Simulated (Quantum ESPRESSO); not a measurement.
# Monolayer T-SnS2, strain +2 %: surface electronic structure, part 3 of 3

How far below the vacuum do the levels of monolayer T-SnS2, strain +2 % lie, and where along the normal do they sit? Spin–orbit coupling is left out of the bands unless a step names it.

Quantum ESPRESSO 7.5; DFT, PBEsol, plane waves, ultrasoft GBRV pseudopotentials, scalar-relativistic.

So far, gap on the k-mesh (eV): step 2 (relaxing the atoms) 1.58; step 3 (self-consistent run) 1.58.

## 5. Bands by layer

The bands are solved at chosen points on the fixed potential, and their plane-wave coefficients give each state's share by layer.

bands.in reads:

```
&control
  calculation = 'bands'
  prefix = 'pes'
  outdir = './tmp'
  pseudo_dir = './pp'
  verbosity = 'high'
/
&system
  ibrav = 0
  nat = 3
  ntyp = 2
  ecutwfc = 40.0
  ecutrho = 200.0
  occupations = 'smearing'
  nbnd = 21
  smearing = 'fd'
  degauss = 0.00147
/
&electrons
  conv_thr = 1.8e-08
  mixing_beta = 0.3
  electron_maxstep = 120
  mixing_mode = 'local-TF'
  diago_full_acc = .true.
/
ATOMIC_SPECIES
S 32.0600 s_pbesol_v1.4.uspp.F.UPF
Sn 118.7100 sn_pbesol_v1.4.uspp.F.UPF
CELL_PARAMETERS angstrom
 3.711780180 0.000000000 0.000000000
 -1.855890090 3.214494430 0.000000000
 0.000000000 0.000000000 17.934000410
ATOMIC_POSITIONS crystal
S 0.333333330 0.666666670 0.580622070
Sn 0.000000000 0.000000000 0.500000000
S 0.666666670 0.333333330 0.419377930
K_POINTS crystal
48
 0.33333333 0.33333333 0.00000000 1
 0.31666667 0.31666667 0.00000000 1
 0.30000000 0.30000000 0.00000000 1
 0.28333333 0.28333333 0.00000000 1
 0.26666667 0.26666667 0.00000000 1
 0.25000000 0.25000000 0.00000000 1
 ! [... 40 more points ...]
 0.36666667 0.26666667 0.00000000 1
 0.35000000 0.30000000 0.00000000 1
```

Started as:

```bash
> OMP_NUM_THREADS=1 mpirun -n 4 pw.x -nk 4 -in bands.in > bands.out
```

The program printed:

```text
[banner, memory and clock lines left out]
Program PWSCF v.7.5 starts

          URL

     Atomic positions and unit cell read from directory:
     ./tmp/pes.save/

     Message from routine setup:
     using ibrav=0 with symmetry is DISCOURAGED, use correct ibrav instead

     G-vector sticks info

     bravais-lattice index     =            0
     lattice parameter (alat)  =       7.0142  a.u.
     unit-cell volume          =    1444.0050 (a.u.)^3
     number of atoms/cell      =            3
     number of atomic types    =            2
     number of electrons       =        26.00
     number of Kohn-Sham states=           21
     kinetic-energy cutoff     =      40.0000  Ry
     charge density cutoff     =     200.0000  Ry
     Exchange-correlation= SLA  PW   PSX  PSC
                           (   1   4  10   8   0   0   0)

     celldm(1)=   7.014248  celldm(2)=   0.000000  celldm(3)=   0.000000
     celldm(4)=   0.000000  celldm(5)=   0.000000  celldm(6)=   0.000000

     crystal axes: (cart. coord. in units of alat)
               a(1) = (   1.000000   0.000000   0.000000 )
               a(2) = (  -0.500000   0.866025   0.000000 )
               a(3) = (   0.000000   0.000000   4.831644 )

     reciprocal axes: (cart. coord. in units 2 pi/alat)
               b(1) = (  1.000000  0.577351 -0.000000 )
               b(2) = (  0.000000  1.154701  0.000000 )
               b(3) = (  0.000000 -0.000000  0.206969 )

     PseudoPot. # 1 for S  read from file:
     ./pp/s_pbesol_v1.4.uspp.F.UPF
     Pseudo is Ultrasoft + core correction, Zval =  6.0
     Generated by new atomic code, or converted to UPF format
     Using radial grid of  907 points,  6 beta functions with:
                l(1) =   0
                l(2) =   0
                l(3) =   1
                l(4) =   1
                l(5) =   2
                l(6) =   2
     Q(r) pseudized with  8 coefficients,  rinner =    1.300   1.300   1.300
                                                       1.300   1.300

     PseudoPot. # 2 for Sn read from file:
     ./pp/sn_pbesol_v1.4.uspp.F.UPF
     Pseudo is Ultrasoft + core correction, Zval = 14.0
     Generated by new atomic code, or converted to UPF format
     Using radial grid of  891 points,  6 beta functions with:
[...]
l(4) =   1
                l(5) =   2
                l(6) =   2
     Q(r) pseudized with  8 coefficients,  rinner =    1.350   1.350   1.350
                                                       1.350   1.350

     atomic species   valence    mass     pseudopotential
     S                 6.00    32.06000     S ( 1.00)
     Sn               14.00   118.71000     Sn( 1.00)

     12 Sym. Ops., with inversion, found

                                    s                        frac. trans.

      isym =  1     identity

 cryst.   s( 1) = (     1          0          0      )
                  (     0          1          0      )
                  (     0          0          1      )

 cart.    s( 1) = (  1.0000000 -0.0000000  0.0000000 )
                  (  0.0000000  1.0000000  0.0000000 )
                  (  0.0000000  0.0000000  1.0000000 )

      isym =  2     180 deg rotation - cart. axis [1,0,0]

 cryst.   s( 2) = (     1          0          0      )
                  (    -1         -1          0      )
                  (     0          0         -1      )

 cart.    s( 2) = (  1.0000000  0.0000000  0.0000000 )
[...]
isym =  3     120 deg rotation - cryst. axis [0,0,1]

 cryst.   s( 3) = (     0          1          0      )
[...]
cart.    s( 3) = ( -0.5000000 -0.8660258  0.0000000 )
[...]
isym =  4     120 deg rotation - cryst. axis [0,0,-1]

 cryst.   s( 4) = (    -1         -1          0      )
[...]
cart.    s( 4) = ( -0.5000000  0.8660258  0.0000000 )
[...]
isym =  5     180 deg rotation - cryst. axis [0,1,0]

 cryst.   s( 5) = (    -1         -1          0      )
[...]
2        Sn     tau(   2) = (  0.0000000  0.0000000  0.5000000  )
         3        S      tau(   3) = (  0.6666667  0.3333333  0.4193779  )

     number of k points=    48  Fermi-Dirac smearing, width (Ry)=  0.0015
                       cart. coord. in units 2pi/alat
        k(    1) = (   0.3333333   0.5773505   0.0000000), wk =   0.0416667
        k(    2) = (   0.3166667   0.5484830   0.0000000), wk =   0.0416667
        k(    3) = (   0.3000000   0.5196155   0.0000000), wk =   0.0416667
        k(    4) = (   0.2833333   0.4907480   0.0000000), wk =   0.0416667
        k(    5) = (   0.2666667   0.4618804   0.0000000), wk =   0.0416667
        k(    6) = (   0.2500000   0.4330129   0.0000000), wk =   0.0416667
[...]
cryst. coord.
[...]
k(   46) = (   0.3833333   0.2333333   0.0000000), wk =   0.0416667
        k(   47) = (   0.3666667   0.2666667   0.0000000), wk =   0.0416667
        k(   48) = (   0.3500000   0.3000000   0.0000000), wk =   0.0416667

     Dense  grid:    68961 G-vectors     FFT dimensions: (  32,  32, 160)

     Smooth grid:    49283 G-vectors     FFT dimensions: (  30,  30, 144)

     Dynamical RAM for                 wfc:       1.98 MB

     Dynamical RAM for     wfc (w. buffer):       1.98 MB

     Dynamical RAM for           str. fact:       2.10 MB

     Dynamical RAM for           local pot:       0.00 MB

     Dynamical RAM for          nlocal pot:       5.08 MB

     Dynamical RAM for                qrad:       2.27 MB

     Dynamical RAM for          rho,v,vnew:       6.91 MB

     Dynamical RAM for           G-vectors:       4.32 MB

     Dynamical RAM for          h,s,v(r/c):       0.08 MB

     Dynamical RAM for          <psi|beta>:       0.02 MB

     Dynamical RAM for                 psi:       3.95 MB

     Dynamical RAM for                hpsi:       3.95 MB

     Dynamical RAM for                spsi:       3.95 MB

     Dynamical RAM for      wfcinit/wfcrot:       3.96 MB

     Dynamical RAM for           addusdens:      50.24 MB

     The potential is recalculated from file :
     ./tmp/pes.save/charge-density

     negative rho (up, down):  4.452E-05 0.000E+00
     Starting wfcs are   17 randomized atomic wfcs +    4 random wfcs

     Band Structure Calculation
     Davidson diagonalization with overlap

     Computing kpt #:     1  of    12 on this pool

     Computing kpt #:     2  of    12 on this pool

     Computing kpt #:     3  of    12 on this pool

     Computing kpt #:     4  of    12 on this pool

     Computing kpt #:     5  of    12 on this pool

     Computing kpt #:     6  of    12 on this pool

[...]
Computing kpt #:    10  of    12 on this pool

     Computing kpt #:    11  of    12 on this pool

     Computing kpt #:    12  of    12 on this pool

     ethr =  6.92E-11,  avg # of iterations = 66.2

     End of band structure calculation

          k = 0.3333 0.5774 0.0000 (  6195 PWs)   bands (ev):

   -23.3823 -23.3823 -23.2931 -23.2931 -23.2789 -13.7257 -13.7257  -9.6621
    -6.2084  -6.2084  -5.7575  -3.2093  -3.2093   0.0536   3.6293   3.6293
     4.7637   5.6682   6.3162   6.3162   6.7828

          k = 0.3167 0.5485 0.0000 (  6193 PWs)   bands (ev):

   -23.3883 -23.3761 -23.2970 -23.2902 -23.2781 -13.8054 -13.6621  -9.6475
    -6.2682  -6.1810  -5.6872  -3.2827  -3.1386   0.0493   3.5443   3.7014
     4.7222   5.5978   6.1498   6.4837   6.8016

          k = 0.3000 0.5196 0.0000 (  6181 PWs)   bands (ev):

   -23.3934 -23.3704 -23.3006 -23.2896 -23.2756 -13.9097 -13.6084  -9.6003
    -6.3644  -6.1239  -5.5350  -3.3625  -3.0672   0.0417   3.4389   3.7715
     4.6207   5.4814   5.9427   6.5643   6.8433

          k = 0.2833 0.4907 0.0000 (  6177 PWs)   bands (ev):

[...]
4.4886   5.3758   5.7030   6.5185   6.8662

          k = 0.2667 0.4619 0.0000 (  6175 PWs)   bands (ev):

[...]
4.3445   5.2965   5.4502   6.3869   6.8063

          k = 0.2500 0.4330 0.0000 (  6185 PWs)   bands (ev):

[...]
4.1992   5.2030   5.2486   6.2099   6.6360

[...]
k = 0.3833 0.4907 0.0000 (  6193 PWs)   bands (ev):

[...]
4.3720   4.8523   6.5585   6.8027   6.9686

          k = 0.3667 0.5196 0.0000 (  6203 PWs)   bands (ev):

[...]
-6.3649  -6.1516  -5.5109  -3.3255  -3.0966   0.0124   3.5205   3.6745
     4.5679   5.2113   6.3883   6.6344   6.8568

          k = 0.3500 0.5485 0.0000 (  6203 PWs)   bands (ev):

   -23.3887 -23.3757 -23.2978 -23.2890 -23.2784 -13.7955 -13.6703  -9.6498
    -6.2551  -6.2002  -5.6816  -3.2738  -3.1465   0.0455   3.5655   3.6784
     4.7137   5.5361   6.2668   6.4649   6.8024

     XML data file, pseudopotentials, collected wavefunctions

                                        0.00s GPU  (     734 calls)
```

It took 34 s on 4 MPI ranks of Arm Neoverse V1, shared host.

A(k,E), total over k along the path and E. Zero: valence-band maximum.

Values in eV⁻¹, 12 rows by 16 columns, each cell a mean:
```
0.0 0.0 0.2 0.8 1.7 1.6 1.9 1.6 1.0 0.8 0.9 0.9 0.8 0.8 0.1 0.0
0.0 0.0 0.0 0.0 0.1 0.9 0.9 0.9 0.6 0.1 0.0 0.1 0.1 0.0 0.0 0.0
0.8 0.8 0.8 0.9 0.9 0.8 0.4 0.8 1.0 0.7 0.1 0.0 0.0 0.0 0.6 0.8
0.0 0.0 0.0 0.0 0.0 0.1 0.7 0.3 0.0 0.2 0.9 0.9 0.9 0.9 0.3 0.0
0.0 0.0 0.0 0.0 0.0 0.1 0.1 0.1 0.1 0.1 0.1 0.1 0.1 0.1 0.0 0.0
1.8 1.3 1.1 1.7 2.5 2.8 4.4 3.6 2.2 1.7 1.9 1.7 1.9 1.6 1.7 1.8
0.1 0.5 1.4 1.1 0.8 1.7 0.3 1.0 1.8 1.9 0.9 0.5 0.7 0.3 0.1 0.1
0.5 1.0 0.9 1.4 1.3 0.1 0.0 0.0 0.6 0.7 1.0 1.3 1.3 1.6 1.1 0.5
2.2 1.7 1.2 0.6 0.0 0.0 0.0 0.0 0.0 0.4 0.9 0.5 0.1 0.2 1.5 2.2
0.1 0.1 0.0 0.1 0.6 0.8 0.9 0.8 0.8 0.2 0.0 0.5 0.9 0.9 0.2 0.1
0.0 0.0 0.4 0.9 0.3 0.0 0.0 0.0 0.1 0.7 0.8 0.1 0.0 0.0 0.0 0.0
0.9 0.9 0.5 0.0 0.0 0.0 0.0 0.0 0.0 0.0 0.2 0.7 0.8 0.8 0.9 0.8
```
Columns: k along the path (Å⁻¹) from 0 to 2.67; rows upwards: E (eV) from -7.13 to 5.54.

A(k,E), top over k along the path and E. Zero: valence-band maximum.

Ten even steps from '0' (0.00 eV⁻¹) to '9' (1.81 eV⁻¹), each cell a mean:
```
000001122233333200000000010000
000000001200000022222222100000
000000000020001100000000000000
000000000001220000000000000000
211122222100000221000000000012
000000000012121001210000002100
000000000000000000002222220000
000000000000000000000000000000
000000000000000000000000000000
001222110135653333333211100000
554101458759997432233344444555
000333330151013451000000000000
000022001300000214542222210000
001200133000000020012322222100
221122310000000002100000011122
433122000000000000120000000234
001100000000000000002322222100
000000000122222200000000000000
000000022000000012100000000000
000001100000000000010000000000
000110000000000000001100000000
011000000000000000000001111110
```
Columns: k along the path (Å⁻¹) from 0 to 2.67; rows upwards: E (eV) from -7.13 to 5.54.

A(k,E), middle over k along the path and E. Zero: valence-band maximum.

Values in eV⁻¹, 12 rows by 16 columns, each cell a mean:
```
0.01 0.01 0.06 0.26 0.47 0.57 0.79 0.64 0.29 0.19 0.18 0.17 0.13 0.13 0.02 0.01
0.01 0.01 0.01 0.01 0.03 0.21 0.20 0.21 0.14 0.02 0.01 0.01 0.01 0.00 0.00 0.00
0.15 0.17 0.20 0.22 0.23 0.20 0.09 0.19 0.24 0.19 0.02 0.01 0.00 0.01 0.12 0.16
0.01 0.01 0.01 0.01 0.01 0.02 0.18 0.07 0.01 0.05 0.23 0.22 0.23 0.19 0.06 0.01
0.00 0.01 0.01 0.01 0.01 0.01 0.01 0.01 0.01 0.01 0.01 0.01 0.02 0.01 0.01 0.00
0.23 0.20 0.17 0.21 0.30 0.34 0.61 0.48 0.27 0.21 0.25 0.23 0.22 0.17 0.20 0.23
0.01 0.07 0.16 0.13 0.14 0.32 0.05 0.18 0.32 0.33 0.17 0.11 0.14 0.05 0.02 0.01
0.05 0.14 0.22 0.37 0.31 0.01 0.00 0.01 0.13 0.16 0.23 0.31 0.29 0.35 0.17 0.05
0.45 0.44 0.30 0.13 0.01 0.01 0.01 0.01 0.01 0.11 0.22 0.11 0.02 0.04 0.34 0.44
0.01 0.02 0.01 0.02 0.20 0.26 0.28 0.26 0.26 0.06 0.01 0.12 0.18 0.16 0.04 0.01
0.01 0.01 0.16 0.30 0.11 0.01 0.01 0.01 0.03 0.24 0.27 0.03 0.01 0.01 0.01 0.01
0.33 0.36 0.18 0.01 0.00 0.00 0.00 0.00 0.00 0.00 0.05 0.27 0.29 0.27 0.32 0.33
```
Columns: k along the path (Å⁻¹) from 0 to 2.67; rows upwards: E (eV) from -7.13 to 5.54.

Peaks of A(k,E) at the labelled points: for each region the eleven nearest the zero at most, each over 6 % of that point's highest, and the highest may be left out; weight and spread sum the levels within three half widths or 0.3 eV, so near peaks share levels. Peaks of the spectral function, the first 40 of 56 rows:

```
point  weight on  E (eV)  A (1/eV)  weight near the peak  rms spread of levels (eV)
    K      total   -6.93     6.223                     1                          0
    K      total   -3.49     12.63                     2                          0
    K      total   -3.03     6.501                     1                          0
    K      total   -0.49     12.61                     2                          0
    K      total    2.77     6.216                     1                          0
    K        top   -6.93     0.836                 0.134                          0
    K        top   -3.49     3.296                 0.521                          0
    K        top   -3.03     2.055                 0.317                          0
    K        top   -0.49     4.163                  0.66                          0
    K        top    2.77     2.096                 0.337                          0
    K     middle   -6.93     2.443                 0.393                          0
    K     middle   -3.49     3.144                   0.5                          0
    K     middle   -3.03     0.438                 0.063                          0
    K     middle   -0.49     1.613                 0.256                          0
    K     middle    2.77     1.256                 0.202                          0
    Γ      total   -4.69     6.242                     1                          0
    Γ      total   -0.53     14.52                     3                      0.041
    Γ      total   -0.13     12.67                     2                          0
    Γ      total    2.27     6.306                     1                          0
    Γ      total    3.61     6.246                     1                          0
    Γ      total    5.29      12.7                     2                          0
    Γ        top   -4.69     1.919                 0.307                          0
    Γ        top   -0.53     4.908                 1.002                      0.041
    Γ        top   -0.13     4.687                 0.741                          0
    Γ        top    2.27     1.493                 0.237                          0
    Γ        top    3.61     1.632                 0.261                          0
    Γ        top    5.29     2.581                 0.406                          0
    Γ     middle   -4.69     1.973                 0.316                          0
    Γ     middle   -0.53     2.214                 0.477                      0.042
    Γ     middle   -0.13     1.332                 0.208                          0
    Γ     middle    2.27     1.658                 0.263                          0
    Γ     middle    3.61     1.399                 0.224                          0
    Γ     middle    5.29       5.4                 0.851                          0
    M      total   -6.69     6.235                     1                          0
    M      total   -4.21     6.378                     1                          0
    M      total   -2.29     6.453                     1                          0
    M      total   -1.85     6.466                     1                          0
    M      total   -0.35     7.086                     2                       0.07
    M      total   -0.21     6.989                     2                       0.07
    M      total    1.57     6.251                     1                          0
```

States with weight above 0.08 nearest the zero at K of the zone, within the window kept, -6.9 to 5.6 eV (levels that the program groups as degenerate share a row):

```
E (eV)  weight, total  weight, top  weight, middle
 -6.93           1.00         0.13            0.39
 -3.48           2.00         0.52            0.50
 -3.03           1.00         0.32            0.06
 -0.48           2.00         0.66            0.26
  2.78           1.00         0.34            0.20
```

States with weight above 0.08 nearest the zero at Γ of the zone, within the window kept, -6.9 to 5.6 eV (levels that the program groups as degenerate share a row):

```
E (eV)  weight, total  weight, top  weight, middle
 -4.69           1.00         0.31            0.32
 -0.61           1.00         0.32            0.18
 -0.52           2.00         0.68            0.30
 -0.13           2.00         0.74            0.21
  2.28           1.00         0.24            0.26
  3.62           1.00         0.26            0.22
  5.30           2.00         0.41            0.85
```

States with weight above 0.08 nearest the zero at M of the zone, within the window kept, -6.9 to 5.6 eV (levels that the program groups as degenerate share a row):

```
E (eV)  weight, total  weight, top  weight, middle
 -6.68           1.00         0.19            0.33
 -4.21           1.00         0.28            0.18
 -2.28           1.00         0.24            0.23
 -1.85           1.00         0.31            0.21
 -0.35           1.00         0.30            0.17
 -0.21           1.00         0.36            0.04
  1.58           1.00         0.28            0.23
  4.75           1.00         0.25            0.14
```

## 6. What came out

| Quantity | Value |
| --- | --- |
| ionisation potential | 6.90 eV |
| electron affinity (Kohn–Sham) | 5.32 eV |

What this shows: The valence top of monolayer T-SnS2, strain +2 % lies 6.90 eV below the vacuum and the lowest empty level 5.32 eV. The gap on the path is indirect, from a point between Γ and M to M. The strain counts from the parent's lattice, not from this functional's own. Spin–orbit coupling is left out, which matters for the heavy atoms here. The affinity uses the Kohn–Sham gap, which is too small, so the true affinity is lower and the true ionisation potential usually higher.

[Logs are printed without paths, hosts, clocks, repeated set-up lines and the standing remarks that a program may print on its own settings, such as how far it seeks lower states.]

[Hosts, paths, dates, database ids (printed as entryN), source tags and the programs' standing remarks are cut or masked in the printed files.]

[Maps of the electrostatic potential energy from the unnamed code leave out the sawtooth potential of an applied field or a dipole correction, so their vacuum need not be flat; work functions include it.]
